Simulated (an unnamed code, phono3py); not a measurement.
## Te2Mo (P6_3/mmc): thermal conductivity with phono3py

Aim: with force constants in hand, see how mesh, solver, isotopes and boundaries change the conductivity of Te2Mo.

Calculated with the unnamed code and phono3py 4.10.0; DFT PBE, scalar-relativistic, plane waves, PAW, in the first sound run; inputs show where later runs differ.

### 1. Starting point

Symmetry: P6_3/mmc, No. 194, hexagonal system. The conventional cell has a = 3.557 Å, b = 3.557 Å, c = 15.342 Å, α = 90.00°, β = 90.00°, γ = 120.00°. Nearest to Te lie 3 Mo at 2.74 Å. Mo has 6 Te at 2.74 Å nearest. Farther neighbours and most contacts between anions are not listed.

### 2. The earlier run that gave the force constants

The input, input.yaml:

```yaml
crystal:
  lattice:
    - [3.5566489899, 0.0, 0.0]
    - [-1.778324495, 3.0801483776, 0.0]
    - [0.0, 0.0, 15.3419746616]
  atoms:
    - { symbol: Te, position: [0.3333333333, 0.6666666667, 0.6321463611] }
    - { symbol: Te, position: [0.6666666667, 0.3333333333, 0.1321463611] }
    - { symbol: Te, position: [0.3333333333, 0.6666666667, 0.8678536389] }
    - { symbol: Te, position: [0.6666666667, 0.3333333333, 0.3678536389] }
    - { symbol: Mo, position: [0.3333333333, 0.6666666667, 0.25] }
    - { symbol: Mo, position: [0.6666666667, 0.3333333333, 0.75] }
kpoints:
  mp_grid: { grid: [8, 8, 2] }
hamiltonian:
  xc: pbe
scf:
  occupations: { method: fixed }
output:
  eigenvalues: true
phonons:
  method: fd
  dielectric: true
  supercell: [4, 4, 1]
  temperatures: { t_max: 1000, t_step: 50 }
  qpath:
    path:
      - [[0.0, 0.0, 0.0], [0.5, 0.0, 0.0], [0.33333333, 0.33333333, 0.0], [0.0, 0.0, 0.0], [0.0, 0.0, 0.5], [0.5, 0.0, 0.5], [0.33333333, 0.33333333, 0.5], [0.0, 0.0, 0.5]]
      - [[0.5, 0.0, 0.5], [0.5, 0.0, 0.0]]
      - [[0.33333333, 0.33333333, 0.0], [0.33333333, 0.33333333, 0.5]]
    npoints: 10
  third_order: { supercell: [4, 4, 1], pair_cutoff: 5.222 }
  lattice_thermal_conductivity:
    qmesh: [17, 17, 3]
    temperatures: [100.0, 150.0, 200.0, 300.0, 400.0, 500.0, 600.0, 800.0]
    isotope_mass_variance:
      - { species: Mo, variance: 0.0005977 }
      - { species: Te, variance: 0.0002839 }
```

On the command line:

```console
> dft run input.yaml --threads 18 --pin off --max-ram 92160MiB --backend cuda --events-out ev --progress --plain --runs-dir out
```

It took 17 min on 1 × NVIDIA GB200 with 18 threads of Arm Neoverse V2, shared host; peak memory 9.1 GiB; 1.8 h of CPU time.

This step gave:

| Quantity | Value |
| --- | --- |
| highest frequency | 283.5 cm⁻¹ |
| κ at 300 K (relaxation time) | 21.62 W/m/K |
| κ at 300 K (full solution) | 23.77 W/m/K |
| dipole term | run |
| third-order blocks | 1530 |

### 3. Relaxation-time solution

The base run: each mode relaxes on its own with natural isotopes, and rates are split into normal and umklapp parts.

This step: DFT PBE, scalar-relativistic, plane waves, PAW; phono3py on the unnamed code's force constants (phono3py 4.10.0).

The input, phono3py.yaml:

```yaml
phono3py:
  version: "4.10.0"
  frequency_unit_conversion_factor: 15.633302
  symmetry_tolerance: 1.00000e-05

physical_unit:
  atomic_mass: "AMU"
  length: "angstrom"

space_group:
  type: "P6_3/mmc"
  number: 194
  Hall_symbol: "-P 6c 2c"

primitive_matrix:
- [  1.000000000000000,  0.000000000000000,  0.000000000000000 ]
- [  0.000000000000000,  1.000000000000000,  0.000000000000000 ]
- [  0.000000000000000,  0.000000000000000,  1.000000000000000 ]

supercell_matrix:
- [   4,   0,   0 ]
- [   0,   4,   0 ]
- [   0,   0,   1 ]

# [primitive_cell block left out]
unit_cell:
  lattice:
  - [     3.556648989901349,     0.000000000028868,     0.000000000000000 ] # a
  - [    -1.778324494975674,     3.080148377584398,     0.000000000000000 ] # b
  - [     0.000000000000000,     0.000000000000000,    15.341974661600000 ] # c
  points:
  - symbol: Te # 1
    coordinates: [  0.333333333333333,  0.666666666666667,  0.632146361100000 ]
    mass: 127.600000
    reduced_to: 1
  - symbol: Te # 2
    coordinates: [  0.666666666666667,  0.333333333333333,  0.132146361100000 ]
    mass: 127.600000
    reduced_to: 2
  - symbol: Te # 3
    coordinates: [  0.333333333333333,  0.666666666666667,  0.867853638900000 ]
    mass: 127.600000
    reduced_to: 3
  - symbol: Te # 4
    coordinates: [  0.666666666666667,  0.333333333333333,  0.367853638900000 ]
    mass: 127.600000
    reduced_to: 4
  - symbol: Mo # 5
    coordinates: [  0.333333333333333,  0.666666666666667,  0.250000000000000 ]
    mass: 95.950000
    reduced_to: 5
  - symbol: Mo # 6
    coordinates: [  0.666666666666667,  0.333333333333333,  0.750000000000000 ]
    mass: 95.950000
    reduced_to: 6

# [supercell block left out]
phonon_supercell_matrix:
- [   4,   0,   0 ]
- [   0,   4,   0 ]
- [   0,   0,   1 ]

# [phonon_primitive_cell block left out]
# [phonon_supercell block left out]
nac:
  born_effective_charge:
  - # 1 (Te)
    - [  1.593766781241080,  0.000000000000000,  0.000000000000000 ]
    - [  0.000000000000000,  1.593766781241080,  0.000000000000000 ]
    - [  0.000000000000000,  0.000000000000000,  0.495412157927283 ]
  - # 2 (Te)
    - [  1.593766781241080,  0.000000000000000,  0.000000000000000 ]
    - [  0.000000000000000,  1.593766781241080,  0.000000000000000 ]
    - [  0.000000000000000,  0.000000000000000,  0.495412157927283 ]
  - # 3 (Te)
    - [  1.593766781241080,  0.000000000000000,  0.000000000000000 ]
    - [  0.000000000000000,  1.593766781241080,  0.000000000000000 ]
    - [  0.000000000000000,  0.000000000000000,  0.495412157927283 ]
  - # 4 (Te)
    - [  1.593766781241080,  0.000000000000000,  0.000000000000000 ]
    - [  0.000000000000000,  1.593766781241080,  0.000000000000000 ]
    - [  0.000000000000000,  0.000000000000000,  0.495412157927283 ]
  - # 5 (Mo)
    - [ -3.187533562482160,  0.000000000000000,  0.000000000000000 ]
    - [  0.000000000000000, -3.187533562482161,  0.000000000000000 ]
    - [  0.000000000000000,  0.000000000000000, -0.990824315854567 ]
  - # 6 (Mo)
    - [ -3.187533562482161,  0.000000000000000,  0.000000000000000 ]
    - [  0.000000000000000, -3.187533562482160,  0.000000000000000 ]
    - [  0.000000000000000,  0.000000000000000, -0.990824315854567 ]
  dielectric_constant:
    - [ 18.296303309025134, -0.000000000000002,  0.000000000000000 ]
    - [ -0.000000000000002, 18.296303309025134,  0.000000000000000 ]
    - [  0.000000000000000,  0.000000000000000,  6.338478002222574 ]
  unit_conversion_factor: 14.399645
```

On the command line:

```console
> phono3py phono3py.yaml --mesh 17 17 3 --br --isotope --nu --ts 100 150 200 300 400 500 600 800
```

Output:

```text
Rust backend (phonors) using rayon (8 threads).
Running in phono3py.load mode.
Spglib version 2.8.0
----------------------------- General settings -----------------------------
Run mode: conductivity-RTA
HDF5 data compression filter: gzip
Crystal structure was read from "phono3py.yaml".
Supercell (dim): [4 4 1]
Phonon supercell (dim-fc2): [4 4 1]
Primitive matrix:
  [1. 0. 0.]
  [0. 1. 0.]
  [0. 0. 1.]
Spacegroup: P6_3/mmc (194)
Use -v option to watch primitive cell, unit cell, and supercell structures.
NAC parameters were read from "phono3py.yaml".
fc3 was read from "fc3.hdf5".
fc2 was read from "fc2.hdf5".
----------------------------- Force constants ------------------------------
Max drift of fc3: -0.00000400 (yyy) -0.00000400 (yyy) -0.00000400 (yyy)
Max drift of fc2: -0.00000500 (xx) -0.00000500 (xx)
--------------------------- Calculation settings ---------------------------
Non-analytical term correction (NAC): True
NAC unit conversion factor:  14.39964
BZ integration: Tetrahedron-method
Temperature:  100.0  150.0  200.0  300.0  400.0 ... 800.0
Cutoff frequency: 0.01
Mesh sampling: [ 17 17 3 ]
Generating grid system ... [ 17 17 3 ]
fc3-r2q-transformation over three atoms: True
--------------------------- Phonon calculations ----------------------------
Use NAC by Gonze et al. (no real space sum in current implementation)
  PRB 50, 13035(R) (1994), PRB 55, 10355 (1997)
  G-cutoff distance: 0.75, Number of G-points: 305, Lambda: 0.30
Running harmonic phonon calculations...
-------------------- Lattice thermal conductivity (RTA) --------------------
Running heat capacity calculations...
Running velocity calculations...
Running isotope scattering calculations with tetrahedron method...
======================= Grid point 0 (1/66) =======================
q-point: ( 0.00  0.00  0.00)
Boundary mean free path (millimeter): 1000.000
Mass variance parameters: 2.84e-04 2.84e-04 2.84e-04 2.84e-04 5.98e-04 5.98e-04
Number of triplets: 66
Frequency     group velocity (x, y, z)     |gv|
  -0.002   (   0.000    0.000    0.000)    0.000
  -0.002   (   0.000    0.000    0.000)    0.000
  -0.001   (   0.000    0.000    0.000)    0.000
   0.318   (   0.000    0.000    0.000)    0.000
   0.318   (   0.000    0.000    0.000)    0.000
   0.328   (   0.000    0.000    0.000)    0.000
   3.416   (   0.000    0.000    0.000)    0.000
   3.416   (   0.000    0.000    0.000)    0.000
   3.425   (   0.000    0.000    0.000)    0.000
   3.425   (   0.000    0.000    0.000)    0.000
   5.028   (   0.000    0.000    0.000)    0.000
   5.030   (   0.000    0.000    0.000)    0.000
   6.869   (   0.000    0.000    0.000)    0.000
   6.869   (   0.000    0.000    0.000)    0.000
   6.872   (   0.000    0.000    0.000)    0.000
   6.872   (   0.000    0.000    0.000)    0.000
[...]
======================= Grid point 1 (2/66) =======================
q-point: ( 0.06  0.00  0.00)
Boundary mean free path (millimeter): 1000.000
Mass variance parameters: 2.84e-04 2.84e-04 2.84e-04 2.84e-04 5.98e-04 5.98e-04
Number of triplets: 162
Frequency     group velocity (x, y, z)     |gv|
[...]
[63 grid points left out]
======================= Grid point 400 (66/66) =======================
q-point: ( 0.35  0.29  0.33)
Boundary mean free path (millimeter): 1000.000
Mass variance parameters: 2.84e-04 2.84e-04 2.84e-04 2.84e-04 5.98e-04 5.98e-04
Number of triplets: 234
Frequency     group velocity (x, y, z)     |gv|
[...]
4.390   (   1.379   -2.389    0.055)    2.759
   4.391   (   1.406   -2.436    0.005)    2.812
   6.460   (   0.555   -0.960    0.019)    1.109
   6.461   (   0.575   -0.995   -0.021)    1.149
   7.282   (   0.590   -1.022   -0.001)    1.181
   7.282   (   0.588   -1.018    0.003)    1.176
   7.371   (  -0.655    1.134    0.177)    1.322
   7.375   (  -0.659    1.141   -0.177)    1.329
=================== End of collection of collisions ===================
----------- Thermal conductivity (W/m-k) with tetrahedron method -----------
#  T(K)        xx         yy         zz         yz         xz         xy
  100.0     100.766    100.766      2.238     -0.000     -0.000     -0.000
  150.0      64.888     64.888      1.474     -0.000     -0.000     -0.000
  200.0      48.200     48.200      1.101     -0.000     -0.000     -0.000
  300.0      32.078     32.078      0.733     -0.000     -0.000     -0.000
  400.0      24.126     24.126      0.550     -0.000     -0.000     -0.000
  500.0      19.359     19.359      0.440     -0.000     -0.000     -0.000
  600.0      16.175     16.175      0.367     -0.000     -0.000     -0.000
  800.0      12.180     12.180      0.276     -0.000     -0.000     -0.000

Thermal conductivity related properties were written into
"kappa-m17173.hdf5".
Summary of calculation was written in "phono3py.yaml".
```

The job ended after 17 s (8 threads of Intel Xeon at 2.70GHz, shared host; peak memory 0.1 GiB; 2 min of CPU time).

This step gave:

```yaml
kappa_at_300_k: 21.63 W/m/K
kappa_xx_yy_zz_at_300_k: 32.08, 32.08, 0.7329 W/m/K
normal_share_of_three_phonon_scattering_at_300_k: 0.539
```

W/m/K. Kappa, by row:

```csv
T (K),xx,yy,zz,yz,xz,xy
100,100.8,100.8,2.238,0,0,0
150,64.89,64.89,1.474,0,0,0
200,48.2,48.2,1.101,0,0,0
300,32.08,32.08,0.7329,0,0,0
400,24.13,24.13,0.5498,0,0,0
500,19.36,19.36,0.4401,0,0,0
600,16.18,16.18,0.367,0,0,0
800,12.18,12.18,0.2755,0,0,0
```

The lattice thermal conductivity by temperature:

```csv
temperature (K),xx (W/m/K),zz (W/m/K)
100,101,2.24
150,64.9,1.47
200,48.2,1.10
300,32.1,0.733
400,24.1,0.550
500,19.4,0.440
600,16.2,0.367
800,12.2,0.276
```

Table of mean scattering rate at 300 K by frequency:

```csv
frequency (THz),normal (1/ps),umklapp (1/ps)
0.18,0.00175,7.7e-4
0.53,0.00453,0.00147
0.89,0.01,0.00472
1.24,0.0118,0.00566
1.59,0.0137,0.0084
1.95,0.0162,0.012
2.30,0.0208,0.02
2.66,0.036,0.0358
3.01,0.0326,0.0346
3.37,0.134,0.0529
3.72,0.0638,0.0468
4.08,0.0352,0.0415
4.43,0.0463,0.0599
4.78,0.0768,0.0563
5.14,0.0832,0.0238
5.49,-,-
5.85,-,-
6.20,-,-
6.56,0.128,0.193
6.91,0.147,0.122
7.27,0.146,0.114
7.62,0.0947,0.0982
7.97,0.0972,0.0278
8.33,0.124,0.035
```

The base value at 300 K is 21.6 W/(m K).

The lattice thermal conductivity is 32.1 W/m/K at 300 K (xx), going as T^-1.0 above 200 K; 0.733 W/m/K at 300 K (zz), going as T^-1.0 above 200 K.

### 4. Two programs, one set of constants

This step: DFT PBE, scalar-relativistic, plane waves, PAW (unnamed code).

The unnamed code's figure includes its coherence part. Comparison, by row:

```csv
T (K),unnamed-code RTA (W/m/K),phono3py RTA (W/m/K),difference (%)
100,67.83,67.95,0.17
150,43.72,43.75,0.07
200,32.48,32.5,0.05
300,21.62,21.63,0.03
400,16.27,16.27,0.02
500,13.06,13.05,-0.05
600,10.92,10.91,-0.08
800,8.23,8.212,-0.22
```

### 5. Without isotopes, third order supercell 4×4×1, supercell 4×4×1

Leaving out the isotope term shows how much the natural mass disorder scatters.

This step: DFT PBE, scalar-relativistic, plane waves, PAW; phono3py on the unnamed code's force constants (phono3py 4.10.0).

phono3py.yaml is that of step 3.

On the command line:

```console
> phono3py phono3py.yaml --mesh 17 17 3 --br --ts 100 150 200 300 400 500 600 800
```

Output:

```text
[banner, memory and clock lines left out]
Rust backend (phonors) using rayon (8 threads).
Running in phono3py.load mode.
Spglib version 2.8.0
----------------------------- General settings -----------------------------
Run mode: conductivity-RTA
HDF5 data compression filter: gzip
Crystal structure was read from "phono3py.yaml".
Supercell (dim): [4 4 1]
Phonon supercell (dim-fc2): [4 4 1]
Primitive matrix:
  [1. 0. 0.]
  [0. 1. 0.]
  [0. 0. 1.]
Spacegroup: P6_3/mmc (194)
Use -v option to watch primitive cell, unit cell, and supercell structures.
NAC parameters were read from "phono3py.yaml".
fc3 was read from "fc3.hdf5".
fc2 was read from "fc2.hdf5".
----------------------------- Force constants ------------------------------
Max drift of fc3: -0.00000400 (yyy) -0.00000400 (yyy) -0.00000400 (yyy)
Max drift of fc2: -0.00000500 (xx) -0.00000500 (xx)
--------------------------- Calculation settings ---------------------------
Non-analytical term correction (NAC): True
NAC unit conversion factor:  14.39964
BZ integration: Tetrahedron-method
Temperature:  100.0  150.0  200.0  300.0  400.0 ... 800.0
Cutoff frequency: 0.01
Mesh sampling: [ 17 17 3 ]
Generating grid system ... [ 17 17 3 ]
fc3-r2q-transformation over three atoms: True
--------------------------- Phonon calculations ----------------------------
  PRB 50, 13035(R) (1994), PRB 55, 10355 (1997)
  G-cutoff distance: 0.75, Number of G-points: 305, Lambda: 0.30
Running harmonic phonon calculations...
-------------------- Lattice thermal conductivity (RTA) --------------------
Running heat capacity calculations...
Running velocity calculations...
======================= Grid point 0 (1/66) =======================
q-point: ( 0.00  0.00  0.00)
Boundary mean free path (millimeter): 1000.000
Number of triplets: 66
Frequency     group velocity (x, y, z)     |gv|
  -0.002   (   0.000    0.000    0.000)    0.000
  -0.002   (   0.000    0.000    0.000)    0.000
  -0.001   (   0.000    0.000    0.000)    0.000
   0.318   (   0.000    0.000    0.000)    0.000
   0.318   (   0.000    0.000    0.000)    0.000
   0.328   (   0.000    0.000    0.000)    0.000
   3.416   (   0.000    0.000    0.000)    0.000
   3.416   (   0.000    0.000    0.000)    0.000
   3.425   (   0.000    0.000    0.000)    0.000
   3.425   (   0.000    0.000    0.000)    0.000
   5.028   (   0.000    0.000    0.000)    0.000
   5.030   (   0.000    0.000    0.000)    0.000
   6.869   (   0.000    0.000    0.000)    0.000
   6.869   (   0.000    0.000    0.000)    0.000
   6.872   (   0.000    0.000    0.000)    0.000
   6.872   (   0.000    0.000    0.000)    0.000
[...]
======================= Grid point 1 (2/66) =======================
q-point: ( 0.06  0.00  0.00)
Boundary mean free path (millimeter): 1000.000
Number of triplets: 162
Frequency     group velocity (x, y, z)     |gv|
[...]
[63 grid points left out]
======================= Grid point 400 (66/66) =======================
q-point: ( 0.35  0.29  0.33)
Boundary mean free path (millimeter): 1000.000
Number of triplets: 234
Frequency     group velocity (x, y, z)     |gv|
[...]
4.390   (   1.379   -2.389    0.055)    2.759
   4.391   (   1.406   -2.436    0.005)    2.812
   6.460   (   0.555   -0.960    0.019)    1.109
   6.461   (   0.575   -0.995   -0.021)    1.149
   7.282   (   0.590   -1.022   -0.001)    1.181
   7.282   (   0.588   -1.018    0.003)    1.176
   7.371   (  -0.655    1.134    0.177)    1.322
   7.375   (  -0.659    1.141   -0.177)    1.329
=================== End of collection of collisions ===================
----------- Thermal conductivity (W/m-k) with tetrahedron method -----------
#  T(K)        xx         yy         zz         yz         xz         xy
  100.0     114.117    114.117      2.297     -0.000     -0.000     -0.000
  150.0      70.719     70.719      1.502     -0.000     -0.000     -0.000
  200.0      51.553     51.553      1.118     -0.000     -0.000     -0.000
  300.0      33.645     33.645      0.742     -0.000     -0.000     -0.000
  400.0      25.042     25.042      0.555     -0.000     -0.000     -0.000
  500.0      19.962     19.962      0.444     -0.000     -0.000     -0.000
  600.0      16.603     16.603      0.370     -0.000     -0.000     -0.000
  800.0      12.428     12.428      0.277     -0.000     -0.000     -0.000

Thermal conductivity related properties were written into
"kappa-m17173.hdf5".
Summary of calculation was written in "phono3py.yaml".
```

Run time: 17 s. Hardware: 8 threads; peak memory 0.1 GiB.

Numbers from this step:

- κ at 300 K: 22.68 W/m/K
- κ xx, yy, zz at 300 K: 33.65, 33.65, 0.7415 W/m/K

W/m/K. Kappa, by row:

```csv
T (K),xx,yy,zz,yz,xz,xy
100,114.1,114.1,2.297,0,0,0
150,70.72,70.72,1.502,0,0,0
200,51.55,51.55,1.118,0,0,0
300,33.65,33.65,0.7415,0,0,0
400,25.04,25.04,0.5551,0,0,0
500,19.96,19.96,0.4437,0,0,0
600,16.6,16.6,0.3695,0,0,0
800,12.43,12.43,0.277,0,0,0
```

κ at 300 K goes from 21.6 in the base run to 22.7 W/(m K).

(Continued in part 2 of 6.)

[Logs are printed without paths, hosts, clocks, repeated set-up lines and the standing remarks that a program may print on its own settings, such as how far it seeks lower states.]

[Hosts, paths, dates, database ids (printed as entryN), source tags and the programs' standing remarks are cut or masked in the printed files.]

[A step with changed settings may run another functional than the one named; its input shows which.]

[Pressures of single members of a volume series are the stress at the run's cutoff; with an incomplete basis they can lie off −dE/dV of the same runs, and they are not shown converged.]
